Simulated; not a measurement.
# Li2O (Fm-3m): converging a phonon calculation, part 2 of 2

How do the frequencies of Li2O (Fm-3m) move with q mesh, k mesh and cutoff?

DFT PBE, scalar-relativistic, plane waves, PAW.

So far, highest frequency on the path or at a solved wavevector (cm⁻¹): step 3 (response at finite wavevector) 714; step 5 (k-mesh 9×9×9, q mesh 3×3×3) 711; step 8 (k-mesh 6×6×6, q mesh 2×2×2) 714; step 9 (q mesh 2×2×2) 714; step 10 (k-mesh 12×12×12, q mesh 2×2×2) 714. The relaxed cell has a = 4.626 Å (conventional setting).

## 11. Side by side (continued)

The runs together, line C_V. The C_V, 6×6×6 = 8×8×8 = 12×12×12 by temperature:

| temperature (K) | C_V, 6×6×6 = 8×8×8 = 12×12×12 (J/mol-atom/K) |
| --- | --- |
| 0 | 0 |
| 50 | 0.44 |
| 100 | 3.84 |
| 150 | 8.62 |
| 200 | 12.7 |
| 250 | 15.7 |
| 300 | 17.9 |
| 350 | 19.4 |
| 400 | 20.5 |
| 450 | 21.3 |
| 500 | 21.9 |
| 550 | 22.4 |
| 600 | 22.8 |
| 650 | 23.1 |
| 700 | 23.3 |
| 750 | 23.5 |
| 800 | 23.7 |
| 850 | 23.8 |
| 900 | 23.9 |
| 950 | 24.0 |
| 1000 | 24.1 |

## 12. Another cutoff, cutoff 170 eV, q mesh 2×2×2

The cutoff is set to 170 eV on a small fixed q mesh.

input.yaml

```yaml
crystal:
  lattice:
    - [0.0, 2.3130253884, 2.3130253884]
    - [2.3130253884, 0.0, 2.3130253884]
    - [2.3130253884, 2.3130253884, 0.0]
  atoms:
    - { symbol: Li, position: [0.25, 0.25, 0.25] }
    - { symbol: Li, position: [0.75, 0.75, 0.75] }
    - { symbol: O, position: [0.0, 0.0, 0.0] }
kpoints:
  mp_grid: { grid: [8, 8, 8] }
hamiltonian:
  xc: pbe
scf:
  occupations: { method: fixed }
output:
  eigenvalues: true
phonons:
  method: dfpt
  qmesh: [2, 2, 2]
  temperatures: { t_max: 1000, t_step: 50 }
  qpath:
    path:
      - [[0.0, 0.0, 0.0], [0.5, 0.0, 0.5], [0.625, 0.25, 0.625]]
      - [[0.375, 0.375, 0.75], [0.0, 0.0, 0.0], [0.5, 0.5, 0.5], [0.5, 0.25, 0.75], [0.5, 0.0, 0.5]]
    npoints: 10
basis:
  ecutwfc: 170
```

Run with:

```bash
dft run input.yaml --threads 4 --pin off --max-ram 7168MiB --backend cpu --events-out ev --progress --plain --runs-dir out
```

The job ended after 2.8 s (4 threads of Arm Neoverse V2, shared host; peak memory 0.34 GiB; 8.5 s of CPU time).

The run finished; it serves as a test, and its numbers are not taken as the result.

## 13. Another cutoff, cutoff 230 eV, q mesh 2×2×2

The cutoff is set to 230 eV on a small fixed q mesh.

Edit input.yaml of step 12 so:

```diff
@@ -27,2 +27,2 @@
 basis:
-  ecutwfc: 170
+  ecutwfc: 230
```

Elapsed: 3.7 s, on 4 threads; peak memory 0.36 GiB; 12 s of CPU time.

The run finished; it serves as a test, and its numbers are not taken as the result.

## 14. Another cutoff, cutoff 290 eV, q mesh 2×2×2

The cutoff is set to 290 eV on a small fixed q mesh.

Edit input.yaml of step 13 so:

```diff
@@ -27,2 +27,2 @@
 basis:
-  ecutwfc: 230
+  ecutwfc: 290
```

Run time: 4.1 s. Hardware: 4 threads; peak memory 0.38 GiB; 13 s of CPU time.

The run finished; it serves as a test, and its numbers are not taken as the result.

## 15. Another cutoff, cutoff 360 eV, q mesh 2×2×2

The cutoff is set to 360 eV on a small fixed q mesh.

Edit input.yaml of step 14 so:

```diff
@@ -27,2 +27,2 @@
 basis:
-  ecutwfc: 290
+  ecutwfc: 360
```

Elapsed: 5.2 s, on 4 threads; peak memory 0.39 GiB.

Frequencies (cm⁻¹) solved at each irreducible wavevector; negative means imaginary. Frequencies by wavevector, by row:

| q in reciprocal lattice units | star | mode 1 | mode 2 | mode 3 | mode 4 | mode 5 | mode 6 | mode 7 | mode 8 | mode 9 |
| --- | --- | --- | --- | --- | --- | --- | --- | --- | --- | --- |
| 0 0 0 | 1 | 0 | 0 | 0 | 422.4 | 422.4 | 422.4 | 519.6 | 519.6 | 519.6 |
| 0 0 -0.5 | 4 | 273.9 | 273.9 | 392.4 | 440.3 | 440.3 | 453 | 453 | 553.4 | 557.5 |
| 0 -0.5 -0.5 | 3 | 215.1 | 260.6 | 260.6 | 354.8 | 354.8 | 457 | 573.6 | 573.6 | 714.6 |

The highest optical mode at the zone centre (no LO-TO term) is 519.6 cm⁻¹, +0.2 cm⁻¹ against the base run.

## 16. Another cutoff, cutoff 550 eV, q mesh 2×2×2

The cutoff is set to 550 eV on a small fixed q mesh.

Edit input.yaml of step 15 so:

```diff
@@ -27,2 +27,2 @@
 basis:
-  ecutwfc: 360
+  ecutwfc: 550
```

The job ended after 7.4 s (4 threads; peak memory 0.45 GiB).

Frequencies (cm⁻¹) solved at each irreducible wavevector; negative means imaginary. Frequencies by wavevector, by row:

| q in reciprocal lattice units | star | mode 1 | mode 2 | mode 3 | mode 4 | mode 5 | mode 6 | mode 7 | mode 8 | mode 9 |
| --- | --- | --- | --- | --- | --- | --- | --- | --- | --- | --- |
| 0 0 0 | 1 | 0 | 0 | 0 | 422.4 | 422.4 | 422.4 | 519.5 | 519.5 | 519.5 |
| 0 0 -0.5 | 4 | 275 | 275 | 394.2 | 440.2 | 440.2 | 453 | 453 | 554.7 | 557.4 |
| 0 -0.5 -0.5 | 3 | 215.4 | 260.6 | 260.6 | 356.5 | 356.5 | 460 | 573.5 | 573.5 | 714.5 |

The highest optical mode at the zone centre (no LO-TO term) is 519.5 cm⁻¹, +0.0 cm⁻¹ against the base run.

## 17. Results

| Quantity | Value |
| --- | --- |
| mean frequency, q mesh 2×2×2 | 419 cm⁻¹ |
| mean frequency, q mesh 3×3×3 | 419 cm⁻¹ |
| highest optical mode at the zone centre (no LO-TO term), k-mesh 2×2×2 | 523 cm⁻¹ |
| highest optical mode at the zone centre (no LO-TO term), k-mesh 4×4×4 | 520 cm⁻¹ |
| highest optical mode at the zone centre (no LO-TO term), k-mesh 6×6×6 | 519 cm⁻¹ |
| highest optical mode at the zone centre (no LO-TO term), k-mesh 8×8×8 | 519 cm⁻¹ |
| highest optical mode at the zone centre (no LO-TO term), k-mesh 12×12×12 | 519 cm⁻¹ |
| highest optical mode at the zone centre (no LO-TO term), cutoff 170 eV | 668 cm⁻¹ |
| highest optical mode at the zone centre (no LO-TO term), cutoff 230 eV | 513 cm⁻¹ |
| highest optical mode at the zone centre (no LO-TO term), cutoff 290 eV | 508 cm⁻¹ |
| highest optical mode at the zone centre (no LO-TO term), cutoff 360 eV | 520 cm⁻¹ |
| highest optical mode at the zone centre (no LO-TO term), cutoff 550 eV | 519 cm⁻¹ |

Over the whole q mesh series, coarse runs included, the mean frequency runs from 419.1 to 419.4 cm⁻¹; from 2×2×2 on it stays within 0.3 cm⁻¹ of the finest run (4×4×4), against a tolerance of 4.2. The k mesh changes along this series too, so part of the change is its. Over the whole k mesh series, coarse runs included, the lowest mode on the q mesh (acoustic modes at Γ apart) runs from 140.0 to 215.1 cm⁻¹; from 4×4×4 on all solved modes stay within 0.9 cm⁻¹ of the finest run (12×12×12), against a tolerance of 7.1. Over the whole cutoff series, coarse runs included, the lowest mode on the q mesh (acoustic modes at Γ apart) runs from 185.3 to 306.2 cm⁻¹; from 360 eV on all solved modes stay within 3.0 cm⁻¹ of the finest run (550 eV), against a tolerance of 7.1. All runs share the cell relaxed at the base settings, which is not exactly at rest under another k mesh or cutoff. The program warns that the interpolation holds no quadrupole term, so branches close to Γ can be off in this crystal. These are harmonic frequencies at zero temperature: anharmonic shifts, linewidths and thermal expansion are left out.

[Logs are printed without paths, hosts, clocks, repeated set-up lines and the standing remarks that a program may print on its own settings, such as how far it seeks lower states.]

[Hosts, paths, dates, database ids (printed as entryN), source tags and the programs' standing remarks are cut or masked in the printed files.]
